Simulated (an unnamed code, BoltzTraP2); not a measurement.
# Carriers in GaN

How do electrons and holes move in GaN? Find the band edges, their curvature and the transport coefficients against doping.

Program: the unnamed code. Level of theory: DFT LDA, scalar-relativistic, plane waves, PAW. Results are calculated unless marked as measured.

## (1) The starting structure

Symmetry: Fm-3m, No. 225, cubic system. The conventional cell has a = 4.270 Å, b = 4.270 Å, c = 4.270 Å, α = 90.00°, β = 90.00°, γ = 90.00°. Nearest to Ga lie 6 N at 2.14 Å. Nearest to N lie 6 Ga at 2.14 Å. Farther neighbours and most contacts between anions are not listed.

Structure file:

```cif
data_structure
_symmetry_space_group_name_H-M 'P 1'
_symmetry_Int_Tables_number 1
_cell_length_a 3.0197
_cell_length_b 3.0197
_cell_length_c 3.0197
_cell_angle_alpha 60.000
_cell_angle_beta 60.000
_cell_angle_gamma 60.000
_cell_volume 19.47
loop_
_atom_site_label
_atom_site_type_symbol
_atom_site_fract_x
_atom_site_fract_y
_atom_site_fract_z
_atom_site_occupancy
Ga1 Ga 0.00000 0.00000 0.00000 1
N2 N 0.50000 0.50000 0.50000 1
```

## (2) A first look on a coarse mesh

A cheap first run: it tells metal from semiconductor and sets the mesh and the occupations of what follows.

input.yaml reads:

```yaml
crystal:
  lattice:
    - [0.0, 2.135235, 2.135235]
    - [2.135235, 0.0, 2.135235]
    - [2.135235, 2.135235, 0.0]
  atoms:
    - { symbol: Ga, position: [0.0, 0.0, 0.0] }
    - { symbol: "N", position: [0.5, 0.5, 0.5] }
kpoints:
  mp_grid: { grid: [8, 8, 8] }
hamiltonian:
  xc: lda
scf:
  occupations: { method: gaussian, width: 0.1 }
output:
  forces: true
  stress: true
  eigenvalues: true
```

Command:

```bash
$ dft run input.yaml --threads 2 --pin off --max-ram 5120MiB --backend cpu --events-out ev --progress --plain --runs-dir out
```

Numbers of over 12 decimals in the logs are rounded to 6 here.

Log:

```text
Engine: dft, x86_64-unknown-linux-gnu
Pseudopotentials: kind: paw
Pseudopotential: Ga, paw, valence charge 13, recommended cutoff 420 eV (normal), Ga.paw
Pseudopotential: N, paw, valence charge 5, recommended cutoff 420 eV (normal), N.paw
Functional definition: SPW92
  exchange = slater_x
  correlation = pw_c
Crystal: 2 atoms, lattice volume = 19.470 Å³
Basis set: ecut = 420 eV, 339 PW (Γ)
Bands: 13, of which v1, the nominal top of the filled ones, is band 9 counted from 1 (8 counted from 0)
Symmetry: 48 space group operations
Space group: Fm-3m (ITA 225), of the structure as read, at distance tolerance 2.7e-5 Å
k-points: 29 of 512
Non-local potential: Ga, projectors of the file, l = 0: 2, l = 1: 2, l = 2: 3, l = 3: 1
Non-local potential: N, projectors of the file, l = 0: 2, l = 1: 2, l = 2: 1
PAW form: soft (Blöchl's): semilocal exchange-correlation on the pseudo side does not see the compensation charge
PAW frozen core: Ga, regenerated for the run's functional, and the local potential with it (the file was generated under x = pbe(κ = 0.804, μ = 0.219515), c = pbe(β = 0.066725))
PAW frozen core: N, regenerated for the run's functional, and the local potential with it (the file was generated under x = pbe(κ = 0.804, μ = 0.219515), c = pbe(β = 0.066725))
PAW one-centre angular grid: Ga, 590 points (default); XC on 64 Gauss nodes
PAW one-centre angular grid: N, 110 points (default); XC on 64 Gauss nodes
Initial density: superposition of atomic densities (neutral atoms: chi_scale 0, normalization atom), corrected by the library's trained network
Initial wavefunctions: pseudopotential atomic-orbital guess
Functional: x = slater, c = lda
SCF iter   1: F=—  HF=-4081.167791 eV  |F-HF|=—  |Δ(HF+E_count)|=         —  Δρ=1.41e-2  dr2=3.73e-2  ethr=1.77e-3  ⟨swp⟩=4.4  Hψ=1894  notcnv=0
preconditioner: auto → none  [insulator: Δε(μ)=1.153 eV  Ē_g=18.983 eV  σ=0.100 eV  W_gap=0.74  n_scr=8 (ndim 8)  ℏωp=35.7 eV  f_vac=0.000  D(μ)=0.28/eV (n_scr^D=0)  ε∞_Penn≈4.5]
SCF iter   2: F=—  HF=-4081.159110 eV  |F-HF|=—  |Δ(HF+E_count)|=   8.68e-3  Δρ=5.91e-3  dr2=7.54e-3  ethr=2.07e-4  ⟨swp⟩=1.0  Hψ=609  notcnv=0
SCF iter   3: F=—  HF=-4081.157261 eV  |F-HF|=—  |Δ(HF+E_count)|=   1.85e-3  Δρ=1.88e-3  dr2=2.65e-4  ethr=4.19e-5  ⟨swp⟩=2.9  Hψ=606  notcnv=0
SCF iter   4: F=—  HF=-4081.157009 eV  |F-HF|=—  |Δ(HF+E_count)|=   2.52e-4  Δρ=3.93e-4  dr2=9.43e-6  ethr=1.47e-6  ⟨swp⟩=2.1  Hψ=574  notcnv=0
SCF iter   5: F=—  HF=-4081.157009 eV  |F-HF|=—  |Δ(HF+E_count)|=   7.41e-7  Δρ=2.16e-5  dr2=8.20e-8  ethr=5.24e-8  ⟨swp⟩=2.3  Hψ=638  notcnv=0
SCF iter   6: F=-4081.157009 eV  HF=-4081.157009 eV  |F-HF|=2.08e-10  |Δ(HF+E_count)|=   1.27e-8  Δρ=2.78e-6  dr2=5.06e-10  ethr=4.55e-10  ⟨swp⟩=2.2  Hψ=1436  notcnv=0
SCF 1 converged in 6 iterations: F = -4081.157009 eV  dr2 = 5.06e-10
  greatest PAW one-centre occupation: 0.997 electrons in one spin orbital (limit 2), on the Ga atom at site 0 (counted from 0), in its partial waves of l = 2
SCF converged after 6 iterations
Free energy (F): -4081.157009 eV
Harris-Foulkes:  -4081.157009 eV  (|F-HF|=2.08e-10)
Internal energy: -4081.156516 eV  (E = F + TS)
E sigma→0 (E₀):  -4081.156762 eV
Entropy (-TS):   -0.000493 eV (-0.246 meV/atom)
Fermi energy:    12.411588 eV
--- Per-component energies (eV) ---
  E_band       = 31.449382
  E_kinetic    = 246.416926
  E_local      = -1696.207389  (includes V_loc(G=0)·N_el)
  E_nonlocal   = 479.816698
  E_hartree    = 790.918842
  E_xc         = -127.215629
  E_vxc        = -133.558001  (∫ρ·V_xc dr)
  E_paw        = -2038.257424  (= ΣΔE_a)
  E_vpaw       = -446.857220  (= ΣTr[D̂ρ^β])
  E_aug_tail   = -0.000182  (compensation charges beyond the density's cutoff)
  E_ewald      = -1738.436881
  E_core_change = 1.808524  (= ΣΔE_core)
  E_smearing   = -0.000493  (= −TS)
  E_closure    = -0.000000  (closes the sum)
  Σ components = -4081.157009   (vs F -4081.157009, Δ=0.00e0)
--- Forces (eV/Å), atoms counted from 1 ---
  atom   1  Ga    -0.00000000    -0.00000000    -0.00000000
  atom   2  N      0.00000000     0.00000000    -0.00000000
  max |Σ_I F_I| component: 5.32e-30 eV/Å
--- Stress (GPa, compression-positive) ---
      -13.633560       0.000000       0.000000
        0.000000     -13.633560      -0.000000
        0.000000       0.000000     -13.633560
  P = ⅓ Tr σ = -13.6336 GPa (-136.336 kbar)
--- Band table (eV; the first three rows and the last of 29) ---
  k-point 0: bands = [... 5 lower, -1.7796, 11.7898, 11.7898, 11.7898, 14.2079, 26.6716, 26.6716, 26.6716]
  k-point 1: bands = [... 5 lower, -1.7933, 10.1111, 11.8199, 11.8199, 15.5371, 23.6502, 25.2817, 25.2817]
  k-point 2: bands = [... 5 lower, -1.7525, 7.5453, 11.9164, 11.9164, 16.8554, 21.5463, 23.1363, 23.1363]
  k-point 28: bands = [... 5 lower, 1.1324, 7.0741, 7.0741, 7.6240, 17.0047, 21.7268, 22.3099, 22.3099]
```

Wall time 0.33 s (2 threads of Intel Xeon 6975P-C (Granite Rapids), shared host); peak memory 0.31 GiB.

Numbers from this step:

```yaml
free_energy: -4081.1570 eV
energy_at_zero_smearing: -4081.1568 eV
pressure: -13.63 GPa
energy_per_atom: -2040.5784 eV
volume_per_atom: 9.735 Å³
vbm_k: 0, 0.125, -0.25
cbm_k: 0, -0.5, -0.5
gap_on_the_ground_state_mesh: 0.2219 eV
direct_gap_on_the_ground_state_mesh: 2.418 eV
```

The cell starts stretched (-13.6 GPa), and the mesh shows a gap of 0.22 eV.

## (3) Rough relaxation

The start is far from rest, so a rough relaxation on the coarse mesh comes first.

input.yaml: that of step 2 with these lines changed.

```diff
@@ -18 +18,6 @@
   eigenvalues: true
+relax:
+  adjacent_minimum: "off"
+  f_tol: 0.05
+  max_steps: 80
+  cell: { stress_tol: 0.5 }
```

Log:

```text
[...]
Crystal: 2 atoms, lattice volume = 19.470 Å³
Basis set: ecut = 420 eV, 339 PW (Γ)
Bands: 13, of which v1, the nominal top of the filled ones, is band 9 counted from 1 (8 counted from 0)
Symmetry: 48 space group operations
[...]
k-points: 29 of 512
[...]
SCF iter   1: F=—  HF=-4081.167791 eV  |F-HF|=—  |Δ(HF+E_count)|=         —  Δρ=1.41e-2  dr2=3.73e-2  ethr=1.77e-3  ⟨swp⟩=4.4  Hψ=1894  notcnv=0
[...]
SCF iter   6: F=-4081.157009 eV  HF=-4081.157009 eV  |F-HF|=2.08e-10  |Δ(HF+E_count)|=   1.27e-8  Δρ=2.78e-6  dr2=5.06e-10  ethr=4.55e-10  ⟨swp⟩=2.2  Hψ=1436  notcnv=0
SCF 1 converged in 6 iterations: F = -4081.157009 eV  dr2 = 5.06e-10
[...]
relax step   1: F+E_penalty+E_count = -4081.15700873 eV  Δ(F+E_penalty+E_count) = +0.000e0 eV  max|allowed force component| = 3.911e-30 eV/Å  Δτ_max = 0.0000 Å  P = -13.634 GPa  Ω = 19.470 Å³  (6 SCF iters, dr2 threshold 1.00e-7 eV, accepted)
Crystal: 2 atoms, lattice volume = 18.677 Å³
[...]
iter 1 solved again at ethr=7.81e-5 eV; its pass at ethr=3.10e-3 eV (dr2=1.41e-2 eV) is discarded
[...]
SCF iter   6: F=-4081.207818 eV  HF=-4081.207818 eV  |F-HF|=9.14e-11  |Δ(HF+E_count)|=   1.33e-8  Δρ=1.04e-6  dr2=1.08e-10  ethr=2.28e-10  ⟨swp⟩=2.1  Hψ=1331  notcnv=0
SCF 2 converged in 6 iterations: F = -4081.207818 eV  dr2 = 1.08e-10
relax step   2: F+E_penalty+E_count = -4081.20781841 eV  Δ(F+E_penalty+E_count) = -5.081e-2 eV  max|allowed force component| = 6.023e-30 eV/Å  Δτ_max = 0.0000 Å  P = -5.010 GPa  Ω = 18.677 Å³  energy of the carried Pulay correction = +3.720e-3 eV  (6 SCF iters, dr2 threshold 2.00e-7 eV, accepted)
Crystal: 2 atoms, lattice volume = 18.245 Å³
[...]
SCF iter   6: F=-4081.215926 eV  HF=-4081.215926 eV  |F-HF|=3.23e-11  |Δ(HF+E_count)|=   4.96e-9  Δρ=3.74e-7  dr2=1.32e-11  ethr=7.30e-11  ⟨swp⟩=1.4  Hψ=1244  notcnv=0
SCF 3 converged in 6 iterations: F = -4081.215926 eV  dr2 = 1.32e-11
relax step   3: F+E_penalty+E_count = -4081.21592636 eV  Δ(F+E_penalty+E_count) = -8.108e-3 eV  max|allowed force component| = 3.040e-30 eV/Å  Δτ_max = 0.0000 Å  P = +0.664 GPa  Ω = 18.245 Å³  energy of the carried Pulay correction = +5.811e-3 eV  (6 SCF iters, dr2 threshold 2.00e-7 eV, accepted)
[...]
relax step   4: F+E_penalty+E_count = -4081.21579344 eV  Δ(F+E_penalty+E_count) = +1.329e-4 eV  max|allowed force component| = 1.597e-29 eV/Å  Δτ_max = 0.0000 Å  P = +0.006 GPa  Ω = 18.293 Å³  energy of the carried Pulay correction = +5.579e-3 eV  (6 SCF iters, dr2 threshold 2.00e-7 eV, accepted)
[...]
SCF iter   6: F=-4081.211463 eV  HF=-4081.211463 eV  |F-HF|=4.55e-13  |Δ(HF+E_count)|=  5.91e-12  Δρ=7.07e-8  dr2=2.26e-13  ethr=1.00e-12  ⟨swp⟩=2.2  Hψ=1143  notcnv=0
SCF 5 converged in 6 iterations: F = -4081.211463 eV  dr2 = 2.26e-13
relax step   5: F+E_penalty+E_count = -4081.21146261 eV  Δ(F+E_penalty+E_count) = +4.331e-3 eV  max|allowed force component| = 2.261e-29 eV/Å  Δτ_max = 0.0000 Å  P = -0.328 GPa  Ω = 18.293 Å³  stress off target by 3.28e-1 GPa  SCF on the basis re-selected at this cell (its energy is not comparable with the rows above)  (6 SCF iters)
basis re-selected at this cell: Δ(F+E_penalty+E_count) = +4.331e-3 eV, ΔP = -0.334 GPa vs the last step (what re-selecting the basis moved, of the pressure what is left beyond the Pulay correction that the steps carried, after the strain that the cell walked since its last selection, with what the two solves' SCF thresholds leave and, on support functions, any second-order correction that the steps lacked; it is no measure of the basis error at this ecutwfc). The dense FFT grid was sized anew with the basis: this SCF ran on 20×20×20 points, the steps before it on 24×24×24, so part of this shift can come from that change (see relax.cell in the input reference). [rest of the remark cut]
SCF converged after 6 iterations
Free energy (F): -4081.211463 eV
[...]
Internal energy: -4081.211462 eV  (E = F + TS)
E sigma→0 (E₀):  -4081.211463 eV
Entropy (-TS):   -0.000000 eV (-0.000 meV/atom)
Fermi energy:    13.695072 eV
[...]
--- Stress (GPa, compression-positive) ---
       -0.328137      -0.000000       0.000000
       -0.000000      -0.328137      -0.000000
        0.000000      -0.000000      -0.328137
  P = ⅓ Tr σ = -0.3281 GPa (-3.281 kbar)
--- Band table (eV; the first three rows and the last of 29) ---
  k-point 0: bands = [... 5 lower, -0.6564, 12.8296, 12.8296, 12.8296, 16.0361, 28.1266, 28.1266, 28.1266]
  k-point 1: bands = [... 5 lower, -0.6735, 11.2104, 12.8707, 12.8707, 17.2711, 25.1061, 26.9568, 26.9568]
  k-point 2: bands = [... 5 lower, -0.6244, 8.5439, 12.9898, 12.9898, 18.5046, 23.1118, 24.7235, 24.7235]
  k-point 28: bands = [... 5 lower, 2.3279, 7.8229, 7.8229, 8.5868, 18.6006, 23.4102, 23.8059, 23.8059]
--- Relaxed structure (4 steps of the walk, 4 accepted, 1 SCFs on fresh bases) ---
  F+E_penalty+E_count = -4081.21146261 eV   max|allowed force component| = 2.261e-29 eV/Å   (the final SCF, on the basis selected at the relaxed cell)
  cell:  # Å, volume = 18.2927 Å³
    - [0, 2.091299, 2.091299]
    - [2.091299, 0, 2.091299]
    - [2.091299, 2.091299, 0]
  atoms:
    - { symbol: Ga, position: [0, 0, 0] }
    - { symbol: N, position: [0.500000, 0.500000, 0.500000] }
```

It took 1.3 s on 2 threads; peak memory 0.34 GiB.

Step by step:

```tsv
step	energy less that of the first step (eV)	largest force component (eV/Å)	pressure (GPa)	volume (Å³)
1	0.0000	0.0000	-13.63	19.47
2	-0.0508	0.0000	-5.01	18.68
3	-0.0589	0.0000	0.66	18.25
4	-0.0588	0.0000	0.01	18.29
5*	-0.0545	0.0000	-0.33	18.29
```

Relaxation steps marked * repeat the geometry before them on a plane-wave basis chosen anew for their cell, so energy and pressure can jump there.

Forces are held to the 48 operations that the run works with; a distortion that breaks them can't arise in this run.

```tsv
conventional cell, symmetrised	before	after	change
a (Å)	4.270	4.183	-2.1 %
b (Å)	4.270	4.183	-2.1 %
c (Å)	4.270	4.183	-2.1 %
volume (Å³/atom)	9.74	9.15	-6.0 %
```

Final coordinates:

```
Ga N
1.0
     0.00000    2.09130    2.09130
     2.09130    0.00000    2.09130
     2.09130    2.09130    0.00000
Ga N
1 1
Direct
  0.00000 0.00000 0.00000
  0.50000 0.50000 0.50000
```

This step gave:

- free energy: -4081.2115 eV
- pressure: -0.3281 GPa
- energy per atom: -2040.6057 eV
- volume per atom: 9.146 Å³
- gap on the ground-state mesh: 0.6109 eV
- direct gap on the ground-state mesh: 3.206 eV

The relaxation ends with a pressure of -0.33 GPa.

## (4) Relaxation, k-mesh 12×12×12

Band edges move by tens of meV for each per cent of volume, so cell and ions are relaxed before anything is read from the bands.

input.yaml reads:

```yaml
crystal:
  lattice:
    - [0.0, 2.0912994732, 2.0912994732]
    - [2.0912994732, 0.0, 2.0912994732]
    - [2.0912994732, 2.0912994732, 0.0]
  atoms:
    - { symbol: Ga, position: [0.0, 0.0, 0.0] }
    - { symbol: "N", position: [0.5, 0.5, 0.5] }
kpoints:
  mp_grid: { grid: [12, 12, 12] }
hamiltonian:
  xc: lda
scf:
  occupations: { method: gaussian, width: 0.02 }
output:
  forces: true
  stress: true
  eigenvalues: true
  write_density: true
  write_potential: true
  elf: true
  volumetric_format: npy
relax:
  adjacent_minimum: "off"
  f_tol: 0.005
  max_steps: 80
  cell: { stress_tol: 0.05 }
```

Log:

```text
[...]
Crystal: 2 atoms, lattice volume = 18.293 Å³
Basis set: ecut = 420 eV, 339 PW (Γ)
Bands: 13, of which v1, the nominal top of the filled ones, is band 9 counted from 1 (8 counted from 0)
Symmetry: 48 space group operations
[...]
k-points: 72 of 1728
[...]
SCF iter   1: F=—  HF=-4081.224202 eV  |F-HF|=—  |Δ(HF+E_count)|=         —  Δρ=1.43e-2  dr2=3.45e-2  ethr=1.77e-3  ⟨swp⟩=4.6  Hψ=4943  notcnv=0
[...]
SCF iter   6: F=-4081.213031 eV  HF=-4081.213031 eV  |F-HF|=5.57e-10  |Δ(HF+E_count)|=   2.99e-8  Δρ=3.83e-6  dr2=1.75e-9  ethr=3.26e-10  ⟨swp⟩=7.1  Hψ=5283  notcnv=0
SCF 1 converged in 6 iterations: F = -4081.213031 eV  dr2 = 1.75e-9
[...]
relax step   1: F+E_penalty+E_count = -4081.21303103 eV  Δ(F+E_penalty+E_count) = +0.000e0 eV  max|allowed force component| = 4.158e-30 eV/Å  Δτ_max = 0.0000 Å  P = -0.292 GPa  Ω = 18.293 Å³  (6 SCF iters, dr2 threshold 1.00e-7 eV, accepted)
Crystal: 2 atoms, lattice volume = 18.280 Å³
[...]
SCF iter   6: F=-4081.213112 eV  HF=-4081.213112 eV  |F-HF|=0.00e0  |Δ(HF+E_count)|=  2.27e-12  Δρ=2.12e-8  dr2=5.63e-14  ethr=1.00e-12  ⟨swp⟩=3.9  Hψ=3902  notcnv=0
SCF 2 converged in 6 iterations: F = -4081.213112 eV  dr2 = 5.63e-14
relax step   2: F+E_penalty+E_count = -4081.21311197 eV  Δ(F+E_penalty+E_count) = -8.094e-5 eV  max|allowed force component| = 3.648e-30 eV/Å  Δτ_max = 0.0000 Å  P = -0.109 GPa  Ω = 18.280 Å³  energy of the carried Pulay correction = +6.450e-5 eV  (6 SCF iters, dr2 threshold 2.00e-7 eV, accepted)
Crystal: 2 atoms, lattice volume = 18.272 Å³
[...]
SCF iter   6: F=-4081.213153 eV  HF=-4081.213153 eV  |F-HF|=9.09e-13  |Δ(HF+E_count)|=  1.36e-12  Δρ=1.32e-8  dr2=2.19e-14  ethr=1.00e-12  ⟨swp⟩=3.7  Hψ=3704  notcnv=0
SCF 3 converged in 6 iterations: F = -4081.213153 eV  dr2 = 2.19e-14
relax step   3: F+E_penalty+E_count = -4081.21315287 eV  Δ(F+E_penalty+E_count) = -4.090e-5 eV  max|allowed force component| = 2.104e-30 eV/Å  Δτ_max = 0.0000 Å  P = -0.000 GPa  Ω = 18.272 Å³  energy of the carried Pulay correction = +1.028e-4 eV  (6 SCF iters, accepted)
[...]
SCF iter   7: F=-4081.213117 eV  HF=-4081.213117 eV  |F-HF|=4.55e-13  |Δ(HF+E_count)|=    0.00e0  Δρ=1.49e-10  dr2=1.71e-18  ethr=1.00e-12  ⟨swp⟩=1.9  Hψ=2496  notcnv=0
SCF 4 converged in 7 iterations: F = -4081.213117 eV  dr2 = 1.71e-18
relax step   4: F+E_penalty+E_count = -4081.21311691 eV  Δ(F+E_penalty+E_count) = +3.596e-5 eV  max|allowed force component| = 2.675e-30 eV/Å  Δτ_max = 0.0000 Å  P = -0.009 GPa  Ω = 18.272 Å³  stress off target by 8.62e-3 GPa  SCF on the basis re-selected at this cell (its energy is not comparable with the rows above)  (7 SCF iters)
[...]
SCF converged after 7 iterations
Free energy (F): -4081.213117 eV
[...]
Internal energy: -4081.213117 eV  (E = F + TS)
E sigma→0 (E₀):  -4081.213117 eV
Fermi energy:    13.713979 eV
[...]
--- Stress (GPa, compression-positive) ---
       -0.008621       0.000000       0.000000
        0.000000      -0.008621       0.000000
        0.000000       0.000000      -0.008621
  P = ⅓ Tr σ = -0.0086 GPa (-0.086 kbar)
--- Band table (eV; the first three rows and the last of 72) ---
  k-point 0: bands = [... 5 lower, -0.6340, 12.8471, 12.8471, 12.8471, 16.0695, 28.1540, 28.1540, 28.1540]
  k-point 1: bands = [... 5 lower, -0.6449, 12.0068, 12.8655, 12.8655, 16.7445, 26.1723, 27.6411, 27.6411]
  k-point 2: bands = [... 5 lower, -0.6459, 10.3669, 12.9199, 12.9199, 17.8329, 24.2586, 26.2329, 26.2329]
  k-point 71: bands = [... 5 lower, 2.3498, 7.8361, 7.8361, 8.6044, 18.6297, 23.4420, 23.8327, 23.8327]
--- Relaxed structure (3 steps of the walk, 3 accepted, 1 SCFs on fresh bases) ---
[...]
cell:  # Å, volume = 18.2718 Å³
    - [0, 2.090502, 2.090502]
    - [2.090502, 0, 2.090502]
    - [2.090502, 2.090502, 0]
  atoms:
    - { symbol: Ga, position: [0, 0, 0] }
    - { symbol: N, position: [0.5, 0.5, 0.5] }
```

The job ended after 1.7 s (2 threads; peak memory 0.36 GiB; 3 s of CPU time).

Little changed from the start: no atom moved by 0.005 Å and no cell edge by 0.1 %.

This step gave:

| Quantity | Value |
| --- | --- |
| free energy | -4081.2131 eV |
| pressure | -0.008621 GPa |
| energy per atom | -2040.6066 eV |
| volume per atom | 9.136 Å³ |
| VBM k | 0, 0.1667, -0.1667 |
| gap on the ground-state mesh | 0.5987 eV |
| direct gap on the ground-state mesh | 3.222 eV |

ELF in the ac plane of the conventional cell at fractional y = 0.000, with atoms of Ga and N within 0.2 Å of it. It is the smooth field of the valence electrons, not physical close to the nuclei.

Ten even steps from '0' (0.04) to '9' (0.78), each cell a mean:
```
00138964896210
01236999984211
22113688752122
65321333321246
99731211112589
79952100013798
27962001013894
48962100013896
99842110123699
87521222211368
33212466532133
11125899973121
00137987995210
10138942796200
```
Columns run along a (4.2 Å), rows up along c (4.2 Å), edges of the conventional cell, whose origin can differ from the input's. Atoms in or near the plane, at fractional coordinates: Ga at (0.00, 0.00), Ga at (0.50, 0.50), N at (0.50, 0.00), N at (0.00, 0.50).

Electrostatic potential energy in the ac plane of the conventional cell at fractional y = 0.000, with atoms of Ga and N within 0.2 Å of it. With pseudopotentials it is smooth inside the atoms' cores, unlike the true potential.

Ten even steps from '0' (-45 eV) to '9' (14 eV), each cell a mean:
```
66689500279766
66799854799866
77999998999987
99999988899999
78999766689997
14897666668972
01797666668840
02797666668950
47998666679985
89999877799999
88999999999998
66899977899976
66689721489766
66688400179766
```
Columns run along a (4.2 Å; values clipped at the 3rd and 97th percentile), rows up along c (4.2 Å), edges of the conventional cell, whose origin can differ from the input's. Atoms in or near the plane, at fractional coordinates: Ga at (0.00, 0.00), Ga at (0.50, 0.50), N at (0.50, 0.00), N at (0.00, 0.50).

Valence density in the ac plane of the conventional cell at fractional y = 0.000, with atoms of Ga and N within 0.2 Å of it. It is the smooth field of the valence electrons, not physical close to the nuclei.

Ten steps, logarithmic in the rise over the least value, from '_' (0 e/Å³) to '@' (41 e/Å³), each cell a mean:
```
%%**::....--======::....==%%
++--..__..::----::..____::==
....______....::..________..
....________....__________..
::::..____..::--::______..::
==--::....--**##++::__..::==
====::....++%%@@##--..::--==
====::....==%%%%**::....--==
--::..____::==++--..__..::--
::..________......______....
..__________......________..
--::______..::::::..____..::
##++::__..::====--::....--**
@@##--..::--======::....++%%
```
Columns run along a (4.2 Å), rows up along c (4.2 Å), edges of the conventional cell, whose origin can differ from the input's. Atoms in or near the plane, at fractional coordinates: Ga at (0.00, 0.00), Ga at (0.50, 0.50), N at (0.50, 0.00), N at (0.00, 0.50).

(Part 1 of 3 ends here.)

[Launcher and loader lines and one remark on files are left out of these logs.]

[Logs are printed without paths, hosts, clocks, repeated set-up lines and the standing remarks that a program may print on its own settings, such as how far it seeks lower states.]

[Hosts, paths, dates, database ids (printed as entryN), source tags and the programs' standing remarks are cut or masked in the printed files.]
